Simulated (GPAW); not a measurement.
# Core-hole calculation of the Zr L₃ edge in ZrCl (P-3m1)

Aim: the near-edge shape at the Zr L₃ edge of ZrCl (P-3m1), and what the core hole does to it.

Program: GPAW 26.7.0. Level of theory: X-ray absorption from dipole matrix elements to empty bands, plane-wave PAW LDA. Results are calculated unless marked as measured.

## (1) Starting point

It takes space group P-3m1 (No. 164, trigonal). The conventional cell has a = 3.347 Å, b = 3.347 Å, c = 9.568 Å, α = 90.00°, β = 90.00°, γ = 120.00°. Zr has 3 Cl at 2.64 Å nearest. Cl has 3 Zr at 2.64 Å nearest. Farther neighbours and most contacts between anions are not listed.

As a file:

```cif
data_structure
_symmetry_space_group_name_H-M 'P 1'
_symmetry_Int_Tables_number 1
_cell_length_a 3.3472
_cell_length_b 3.3472
_cell_length_c 9.5681
_cell_angle_alpha 90.000
_cell_angle_beta 90.000
_cell_angle_gamma 120.000
_cell_volume 92.84
loop_
_atom_site_label
_atom_site_type_symbol
_atom_site_fract_x
_atom_site_fract_y
_atom_site_fract_z
_atom_site_occupancy
Zr1 Zr 0.33333 0.66667 0.36887 1
Zr2 Zr 0.66667 0.33333 0.63113 1
Cl3 Cl 0.33333 0.66667 0.81905 1
Cl4 Cl 0.66667 0.33333 0.18095 1
```

## (2) The field without a hole

A plain self-consistent run shows whether there is a gap, which decides the set-up of the core-hole run.

File scf.py:

```python
import numpy as np
from ase import Atoms
from ase.parallel import parprint, paropen
from gpaw import GPAW, PW, FermiDirac, Mixer, MixerDif, setup_paths
from gpaw.test import gen
setup_paths.insert(0, '.')
gen('Zr', name='nch2p', xcname='LDA', corehole=(2, 1, 0), write_xml=True)
from gpaw.mpi import world
world.barrier()

atoms = Atoms('Zr2Cl2',
    cell=[[3.34721105, 0, 0],
     [-1.67360552, 2.8987698, 0],
     [0, 0, 9.5681473]],
    scaled_positions=[[0.33333333, 0.66666667, 0.36887481],
     [0.66666667, 0.33333333, 0.63112519],
     [0.33333333, 0.66666667, 0.8190517],
     [0.66666667, 0.33333333, 0.1809483]],
    pbc=True)
atoms.calc = calc = GPAW(legacy_gpaw=True, mode=PW(430), xc='LDA', setups={0: 'nch2p'},
    kpts={'size': (9, 9, 3), 'gamma': True}, occupations=FermiDirac(0.05),
    charge=0, mixer=Mixer(0.1, 5, 50), maxiter=150,
    convergence={'density': 0.0001}, txt='scf.txt')
energy = atoms.get_potential_energy() + calc.get_reference_energy()
ef = calc.get_fermi_level()
out = dict(energy=energy, fermi=ef, forces=atoms.get_forces().tolist())
parprint(f'all-electron energy {energy:.4f} eV, Fermi level {ef:.4f} eV')
ev = np.array([[calc.get_eigenvalues(k, s) for k in range(len(calc.get_ibz_k_points()))] for s in range(calc.get_number_of_spins())])
out['homo'], out['lumo'], out['counts'] = ev[ev < ef].max(), ev[ev > ef].min(), sorted(set((ev < ef).sum((0, 2)).tolist()))
out['filled'] = (ev[:, 0] < ef).sum(1).tolist()
import json
with paropen('out.json', 'w') as f:
    json.dump(out, f)
```

Run with:

```sh
> OMP_NUM_THREADS=1 mpirun -n 4 gpaw python scf.py
```

Numbers of over 12 decimals in the logs are rounded to 6 here.

The log of the run:

```text
Input parameters:
  convergence: {density: 0.0001}
  kpts: {gamma: True,
         size: (9, 9, 3)}
  maxiter: 150
  mixer: {backend: pulay,
          beta: 0.1,
          method: separate,
          nmaxold: 5,
          weight: 50}
  mode: {ecut: 430.0,
         name: pw}
  occupations: {fixmagmom: False,
                name: fermi-dirac,
                width: 0.05}
  setups: {0: nch2p}

Initialize ...

[... PAW data sets ...]

Reference energy: -220611.384658  # eV

Spin-paired calculation

[... convergence settings ...]
Symmetries present (total): 1
  [... symmetry matrices ...]

243 k-points: 9 x 9 x 3 Monkhorst-Pack grid
122 k-points in the irreducible part of the Brillouin zone
       k-points in crystal coordinates                weights
   0:     0.00000000    0.00000000    0.00000000          1/243
   1:     0.00000000    0.00000000    0.33333333          2/243
   2:     0.00000000    0.11111111   -0.33333333          2/243
   3:     0.00000000    0.11111111    0.00000000          2/243
   4:     0.00000000    0.11111111    0.33333333          2/243
   5:     0.00000000    0.22222222   -0.33333333          2/243
   6:     0.00000000    0.22222222    0.00000000          2/243
   7:     0.00000000    0.22222222    0.33333333          2/243
   8:     0.00000000    0.33333333   -0.33333333          2/243
   9:     0.00000000    0.33333333    0.00000000          2/243
          ...
 121:     0.44444444    0.44444444    0.33333333          2/243

Wave functions: Plane wave expansion
  Cutoff energy: 430.000 eV
  Number of coefficients (min, max): 1851, 1904
  Pulay-stress correction: 0.000000 eV/Ang^3 (de/decut=0.000000)
  Using FFTW library
  Wavefunction extrapolation:
    Improved wavefunction reuse through dual PAW basis

Occupation numbers: Fermi-Dirac:
  width: 0.0500  # eV

Eigensolver
   Davidson(niter=2)

Densities:
  Coarse grid: 18*18*48 grid
  Fine grid: 36*36*96 grid
  Total Charge: 0.000000

Density mixing:
  Method: separate
  Backend: pulay
  Linear mixing parameter: 0.1
  old densities: 5
  Width of damping distribution: 1.1
  Damping of long wavelength oscillations: 50

[... Hamiltonian set-up ...]
Number of atoms: 4
Number of atomic orbitals: 34
Number of bands in calculation: 27
Number of valence electrons: 38
Bands to converge: occupied

... initialized

Initializing position-dependent things.

Density initialized from atomic densities
Creating initial wave functions:
  27 bands from LCAO basis set

        Cl

           Zr

        Zr

           Cl

Atomic positions and initial magnetic moments

Positions:
   0 Zr    -0.000000    1.932513    3.529449    ( 0.0000,  0.0000,  0.0000)
   1 Zr     1.673606    0.966257    6.038699    ( 0.0000,  0.0000,  0.0000)
   2 Cl    -0.000000    1.932513    7.836807    ( 0.0000,  0.0000,  0.0000)
   3 Cl     1.673606    0.966257    1.731340    ( 0.0000,  0.0000,  0.0000)

Unit cell:
           periodic     x           y           z      points  spacing
  1. axis:    yes    3.347211    0.000000    0.000000    18     0.1610
  2. axis:    yes   -1.673606    2.898770    0.000000    18     0.1610
  3. axis:    yes    0.000000    0.000000    9.568147    48     0.1993

  Lengths:   3.347211   3.347211   9.568147
  Angles:   90.000000  90.000000 120.000000

Effective grid spacing dv^(1/3) = 0.1814

iter:   1   -26.954205
iter:   2   -26.416631   -0.72  -1.26
iter:   3   -26.095989   -1.13  -1.36
iter:   4   -26.021699   -1.81  -1.57
iter:   5   -26.000646   -1.96  -1.74
iter:   6   -26.014701   -2.44  -2.04
iter:   7   -26.001396c  -3.09  -2.25
iter:   8   -26.001927c  -3.25  -2.63
iter:   9   -26.000649c  -4.36  -2.78
iter:  10   -26.000056c  -3.96  -2.94
iter:  11   -26.000014c  -4.55  -3.30
iter:  12   -25.999995c  -5.50  -3.51
iter:  13   -25.999988c  -5.95  -3.61
iter:  14   -25.999989c  -6.51  -3.69
iter:  15   -25.999989c  -6.67  -3.84
iter:  16   -25.999991c  -6.44  -4.00
iter:  17   -25.999990c  -7.20  -4.18c
iter:  18   -25.999990c  -7.06  -4.31c
iter:  19   -25.999990c  -7.08  -4.39c
iter:  20   -25.999990c  -7.80c -4.69c

Converged after 20 iterations.

Dipole moment: (-0.000002, 0.000001, -0.000005) |e|*Ang

Energy contributions relative to reference atoms: (reference = -220611.384658)

Kinetic:         +8.114842
Potential:      -11.067027
External:        +0.000000
XC:             -23.590031
Entropy (-ST):   -0.023446
Local:           +0.553950
SIC:             +0.000000
--------------------------
Free energy:    -26.011713
Extrapolated:   -25.999990

Showing only first 2 kpts
 Kpt  Band  Eigenvalues  Occupancy
  0    17      5.29126    2.00000
  0    18      7.24643    0.00000
  0    19      7.38888    0.00000
  0    20      7.38888    0.00000

  1    17      5.07765    2.00000
  1    18      7.27649    0.00000
  1    19      7.39207    0.00000
  1    20      7.39207    0.00000

Fermi level: 6.59605

No gap
No difference between direct/indirect transitions

Forces in eV/Ang:
  0 Zr   -0.00000    0.00000   -0.25093
  1 Zr    0.00000   -0.00000    0.25098
  2 Cl    0.00000    0.00000   -0.53423
  3 Cl   -0.00000   -0.00000    0.53408
Scalar-relativistic atomic LDA calculation for Zr (Zirconium, Z=40)
Core hole in 2p state (2p occupation: 6.0)
750 radial gridpoints.
|------------------------------------------------|
|------------------------------------------------|
[... the atom generator's iteration count ...]

Energy contributions:
-------------------------
Kinetic:    +3692.184684
XC:          -109.895672
Potential:  -7175.878938
-------------------------
Total:      -3593.589926

state      eigenvalue         ekin         rmax
-----------------------------------------------
1s^2.0 :  -653.661707   829.420089        0.024
2s^2.0 :   -90.610504   166.395580        0.137
2p^6.0 :   -80.908895   160.899875        0.109
3s^2.0 :   -14.826304    42.796876        0.409
3p^6.0 :   -11.658983    39.519476        0.402
3d^10.0:    -6.429220    34.321747        0.347
4s^2.0 :    -2.002506     9.091316        1.075
4p^6.0 :    -1.194731     7.176022        1.177
4d^2.0 :    -0.137296     2.906499        1.609
5s^2.0 :    -0.168580     1.087128        3.117
5p^0.0 :    -0.056877     0.560356        4.132
-----------------------------------------------
(units: Bohr and Hartree)

Generating PAW setup
Kinetic energy of the core from tauc = 3686.888234
Cutoffs:
rc(s)=2.500
rc(p)=2.520
rc(d)=2.350
rc(vbar)=2.400
rc(comp)=2.370
rc(nct)=2.520

Kinetic energy of the core states: 3622.958664
Charge: 0.0
Core electrons: 28.0
Valence electrons: 12.0
Pseudo-core charge: 0.001348
Shape function alpha=1.780
Pseudo-electron charge 7.301481
state    eigenvalue         norm
--------------------------------
4s(2) :    -2.002506     0.557300
5s(2) :    -0.168580     0.971584
4p(6) :    -1.194731     0.435762
5p(0) :    -0.056877     0.975807
4d(2) :    -0.137296     0.813898
*d    :     0.862704
--------------------------------

Diagonalizing with gridspacing h=0.050

state   all-electron     PAW
-------------------------------
4s:      -2.002506    -2.003001
4p:      -1.194731    -1.195441
4d:      -0.137296    -0.137746
*f:                    0.063130
-------------------------------
all-electron energy -220637.3846 eV, Fermi level 6.5960 eV
```

It took 43 s on 4 MPI ranks of Arm Neoverse V2, shared host; peak memory 0.23 GiB.

The mesh shows no gap, so the system is treated as a metal and the core electron is put at the Fermi level (neutral cell).

## (3) Spectrum without a core hole, Zr atom 1

This cheap baseline ignores the attraction of the hole: it shows the absorber's empty states as they are in the ground state. The data set with a hole of occupation 0 only carries the core orbital.

The absorber has 3 Cl at 2.64 Å (pyramidal, site symmetry 3m).

File xas.py:

```python
import numpy as np
from ase import Atoms
from ase.parallel import parprint, paropen
from gpaw import GPAW, PW, FermiDirac, Mixer, MixerDif, setup_paths
from gpaw.test import gen
setup_paths.insert(0, '.')
gen('Zr', name='nch2p', xcname='LDA', corehole=(2, 1, 0), write_xml=True)
from gpaw.mpi import world
world.barrier()

atoms = Atoms('Zr2Cl2',
    cell=[[3.34721105, 0, 0],
     [-1.67360552, 2.8987698, 0],
     [0, 0, 9.5681473]],
    scaled_positions=[[0.33333333, 0.66666667, 0.36887481],
     [0.66666667, 0.33333333, 0.63112519],
     [0.33333333, 0.66666667, 0.8190517],
     [0.66666667, 0.33333333, 0.1809483]],
    pbc=True)
atoms.calc = calc = GPAW(legacy_gpaw=True, mode=PW(430), xc='LDA', setups={0: 'nch2p'},
    kpts={'size': (12, 12, 4), 'gamma': True}, occupations=FermiDirac(0.1),
    charge=0, mixer=Mixer(0.1, 5, 50), maxiter=150,
    convergence={'density': 0.0001}, txt='scf.txt')
energy = atoms.get_potential_energy() + calc.get_reference_energy()
ef = calc.get_fermi_level()
out = dict(energy=energy, fermi=ef, forces=atoms.get_forces().tolist())
parprint(f'all-electron energy {energy:.4f} eV, Fermi level {ef:.4f} eV')
ev = np.array([[calc.get_eigenvalues(k, s) for k in range(len(calc.get_ibz_k_points()))] for s in range(calc.get_number_of_spins())])
out['homo'], out['lumo'], out['counts'] = ev[ev < ef].max(), ev[ev > ef].min(), sorted(set((ev < ef).sum((0, 2)).tolist()))
out['filled'] = (ev[:, 0] < ef).sum(1).tolist()

from ase.units import Ha
from gpaw.xas import dipole_matrix_elements
nb = int(calc.get_number_of_electrons() / 2) + 68
top, nb = nb, nb + 8 + nb // 12
nscf = calc.fixed_density(kpts={'size': (6, 6, 2), 'gamma': True}, nbands=nb,
    convergence={'bands': top, 'eigenstates': 1e-5}, maxiter=60, txt='nscf.txt')
cell = atoms.cell.array
ops = [cell.T @ U.T @ np.linalg.inv(cell.T) for U in nscf.wfs.kd.symmetry.op_scc]
E = np.arange(-25, 34, 0.1)
fwhm = np.interp(E, [4, 25], [1.57, 3.5])
Y, X, zero, highest = 0, 0, 1e9, 1e9
for spin in range(nscf.get_number_of_spins()):
    wfs = nscf.wfs
    A = dipole_matrix_elements(wfs.setups[0])
    eps = np.zeros((wfs.kd.nibzkpts, nb))
    d = np.zeros((3, A.shape[1], wfs.kd.nibzkpts, nb), complex)
    for kpt in wfs.kpt_u:
        if kpt.s == spin and 0 in kpt.P_ani:
            eps[kpt.k] = kpt.eps_n * Ha
            d[:, :, kpt.k] = (kpt.weight * wfs.nspins / 2) ** 0.5 * np.inner(A, kpt.P_ani[0])
    world.sum(eps)
    world.sum(d)
    T = np.einsum('amkn,bmkn->abkn', d, d.conj()).real
    T = sum(np.einsum('ai,ijkn,bj->abkn', R, T, R) for R in ops) / len(ops)
    empty = eps > ef
    zero, highest = min(zero, eps[empty].min()), min(highest, eps[:, top - 1].min())
    lines = [(eps, T, empty)] if spin == 0 else lines + [(eps, T, empty)]
for eps, T, empty in lines:
    f = np.einsum('aakn->akn', T).reshape(3, -1)
    x = eps.ravel() - zero
    w = np.interp(x, E, fwhm) / 2.35482
    g = np.exp(-0.5 * ((E[:, None] - x) / w) ** 2) / (w * (2 * np.pi) ** 0.5)
    Y = Y + (f * empty.ravel()) @ g.T
    X = X + (f * ~empty.ravel()) @ g.T
out.update(E=E.round(2).tolist(), xas=Y.tolist(), xes=X.tolist(), zero=zero, valid=highest - zero, nk=len(eps), nb=nb)
for i in range(0, len(E), 10):
    parprint(f'{E[i]:7.2f}', *(f'{v:10.3e}' for v in Y[:, i]))
import json
with paropen('out.json', 'w') as f:
    json.dump(out, f)
```

Run with:

```sh
> OMP_NUM_THREADS=1 mpirun -n 4 gpaw python xas.py
```

The log of the run:

```text
Input parameters:
  convergence: {density: 0.0001}
  kpts: {gamma: True,
         size: (12, 12, 4)}
  maxiter: 150
  mixer: {backend: pulay,
          beta: 0.1,
          method: separate,
          nmaxold: 5,
          weight: 50}
  mode: {ecut: 430.0,
         name: pw}
  occupations: {fixmagmom: False,
                name: fermi-dirac,
                width: 0.1}
  setups: {0: nch2p}

Initialize ...

[...]
*d    :     0.862704
--------------------------------

Diagonalizing with gridspacing h=0.050

state   all-electron     PAW
-------------------------------
4s:      -2.002506    -2.003001
4p:      -1.194731    -1.195441
4d:      -0.137296    -0.137746
*f:                    0.063130
-------------------------------
all-electron energy -220637.3905 eV, Fermi level 6.6096 eV
[...]
32.00  9.972e-06  9.972e-06  1.102e-05
  33.00  9.486e-06  9.486e-06  1.042e-05
[key lines of the parts left out:]
Converged after 17 iterations.
Dipole moment: (0.000000, -0.000000, 0.000006) |e|*Ang
Free energy:    -26.039568
Fermi level: 6.60956
```

The job ended after 1.7 min (4 MPI ranks; peak memory 0.38 GiB; 7 min of CPU time).

The Zr L₃ spectrum, Zr atom 1, no core hole (energy from the lowest empty level; intensity scaled to a mean of 1 over the first 20 eV; polarised curves are means over the symmetry-equivalent atoms):

```
E (eV)  isotropic  ε ⊥ c  ε ∥ c
 -2.00       0.00   0.00   0.00
 -1.25       0.06   0.06   0.05
 -0.50       0.38   0.39   0.35
  0.25       1.05   1.06   1.02
  1.00       1.52   1.53   1.50
  1.75       1.65   1.65   1.65
  2.50       2.56   2.53   2.62
  3.25       3.57   3.48   3.77
  4.00       2.90   2.84   3.02
  4.75       1.40   1.46   1.28
  5.50       0.73   0.80   0.61
  6.25       0.60   0.61   0.58
  7.00       0.53   0.50   0.60
  7.75       0.54   0.49   0.64
  8.50       0.63   0.60   0.69
  9.25       0.69   0.70   0.66
 10.00       0.73   0.77   0.64
 10.75       0.79   0.82   0.71
 11.50       0.80   0.81   0.77
 12.25       0.75   0.74   0.77
 13.00       0.65   0.63   0.69
 13.75       0.55   0.53   0.58
 14.50       0.48   0.48   0.50
 15.25       0.46   0.47   0.45
 16.00       0.47   0.48   0.45
 16.75       0.50   0.52   0.47
 17.50       0.54   0.56   0.49
 18.25       0.56   0.58   0.53
 19.00       0.58   0.59   0.57
 19.75       0.60   0.60   0.61
 20.50       0.61   0.60   0.62
 21.25       0.60   0.59   0.62
 22.00       0.59   0.57   0.61
 22.75       0.58   0.57   0.62
 23.50       0.58   0.57   0.62
 24.25       0.57   0.56   0.60
 25.00       0.55   0.55   0.56
 25.75       0.54   0.54   0.52
 26.50       0.52   0.54   0.50
 27.25       0.52   0.53   0.49
 28.00       0.52   0.53   0.50
 28.75       0.53   0.54   0.52
 29.50       0.55   0.54   0.55
 30.25       0.55   0.54   0.57
 31.00       0.54   0.53   0.57
 31.75       0.52   0.50   0.56
```

Main maxima below 30 eV (height): 3.4 eV (3.61), 11.2 eV (0.80) and 20.4 eV (0.61). At an L edge the dipole rule selects empty d (and weakly s) states on the absorber, and the strong line at the onset measures the empty part of its d band.

The same matrix elements for filled bands give the Zr L₃ emission of Zr atom 1 (ground-state approximation; energy from the lowest empty level, largest value 1):

```
E (eV)  emission
-24.00      0.00
-23.25      0.00
-22.50      0.00
-21.75      0.00
-21.00      0.00
-20.25      0.00
-19.50      0.00
-18.75      0.00
-18.00      0.00
-17.25      0.00
-16.50      0.01
-15.75      0.00
-15.00      0.00
-14.25      0.00
-13.50      0.00
-12.75      0.00
-12.00      0.00
-11.25      0.00
-10.50      0.00
 -9.75      0.00
 -9.00      0.00
 -8.25      0.00
 -7.50      0.01
 -6.75      0.06
 -6.00      0.13
 -5.25      0.17
 -4.50      0.14
 -3.75      0.08
 -3.00      0.08
 -2.25      0.37
 -1.50      0.89
 -0.75      0.91
  0.00      0.40
  0.75      0.08
  1.50      0.01
  2.25      0.00
  3.00      0.00
```

Emission maxima: -5.2 eV (0.17) and -1.2 eV (1.00).

## (4) Reference energy of the supercell

The photon energy needs a difference of total energies, so the cell and mesh of the coming hole run are first run without a hole.

scf.py, as its differences from that of step 2:

```diff
@@ -10,13 +10,25 @@
 
-atoms = Atoms('Zr2Cl2',
-    cell=[[3.34721105, 0, 0],
-     [-1.67360552, 2.8987698, 0],
-     [0, 0, 9.5681473]],
-    scaled_positions=[[0.33333333, 0.66666667, 0.36887481],
-     [0.66666667, 0.33333333, 0.63112519],
-     [0.33333333, 0.66666667, 0.8190517],
-     [0.66666667, 0.33333333, 0.1809483]],
+atoms = Atoms('Zr8Cl8',
+    cell=[[-3.34721105, -5.7975396, 0],
+     [-6.6944221, 0, 0],
+     [0, 0, -9.5681473]],
+    scaled_positions=[[0.66666667, 0.16666667, 0.63112519],
+     [0.66666667, 0.66666667, 0.63112519],
+     [0.16666667, 0.16666667, 0.63112519],
+     [0.16666667, 0.66666667, 0.63112519],
+     [0.83333333, 0.83333333, 0.36887481],
+     [0.83333333, 0.33333333, 0.36887481],
+     [0.33333333, 0.83333333, 0.36887481],
+     [0.33333333, 0.33333333, 0.36887481],
+     [0.66666667, 0.16666667, 0.1809483],
+     [0.66666667, 0.66666667, 0.1809483],
+     [0.16666667, 0.16666667, 0.1809483],
+     [0.16666667, 0.66666667, 0.1809483],
+     [0.83333333, 0.83333333, 0.8190517],
+     [0.83333333, 0.33333333, 0.8190517],
+     [0.33333333, 0.83333333, 0.8190517],
+     [0.33333333, 0.33333333, 0.8190517]],
     pbc=True)
 atoms.calc = calc = GPAW(legacy_gpaw=True, mode=PW(430), xc='LDA', setups={0: 'nch2p'},
-    kpts={'size': (9, 9, 3), 'gamma': True}, occupations=FermiDirac(0.05),
+    kpts={'size': (3, 3, 2), 'gamma': True}, occupations=FermiDirac(0.1),
     charge=0, mixer=Mixer(0.1, 5, 50), maxiter=150,
```

Run with:

```sh
> OMP_NUM_THREADS=1 mpirun -n 4 gpaw python scf.py
```

The log of the run:

```text
Input parameters:
  convergence: {density: 0.0001}
  kpts: {gamma: True,
         size: (3, 3, 2)}
  maxiter: 150
  mixer: {backend: pulay,
          beta: 0.1,
          method: separate,
          nmaxold: 5,
          weight: 50}
  mode: {ecut: 430.0,
         name: pw}
  occupations: {fixmagmom: False,
                name: fermi-dirac,
                width: 0.1}
  setups: {0: nch2p}

Initialize ...

[...]
5s(2) :    -0.168580     0.971584
4p(6) :    -1.194731     0.435762
5p(0) :    -0.056877     0.975807
4d(2) :    -0.137296     0.813898
*d    :     0.862704
--------------------------------

Diagonalizing with gridspacing h=0.050

state   all-electron     PAW
-------------------------------
4s:      -2.002506    -2.003001
4p:      -1.194731    -1.195441
4d:      -0.137296    -0.137746
*f:                    0.063130
-------------------------------
all-electron energy -882549.6051 eV, Fermi level 6.6284 eV
[key lines of the parts left out:]
Converged after 23 iterations.
Dipole moment: (0.000001, 0.000000, -0.000005) |e|*Ang
Free energy:   -104.198200
Fermi level: 6.62840
```

Wall time 64 s (4 MPI ranks); peak memory 0.37 GiB; 4.2 min of CPU time.

Reference energy: -882549.605 eV with the cores included.

(Part 1 of 2 ends here.)

[Banner, clock and machine lines of the logs are left out without a mark of their own.]

[Logs are printed without paths, hosts, clocks, repeated set-up lines and the standing remarks that a program may print on its own settings, such as how far it seeks lower states.]

[Hosts, paths, dates, database ids (printed as entryN), source tags and the programs' standing remarks are cut or masked in the printed files.]

[Lists of maxima count a maximum above −3 eV only where it reaches 4 % of the highest in the window and stands out from its surroundings by 2 % of it (1.5 % where it reaches 55 %); shoulders and weaker maxima are passed over, and of the rest the first, up to two pre-edge ones and the few strongest are named.]
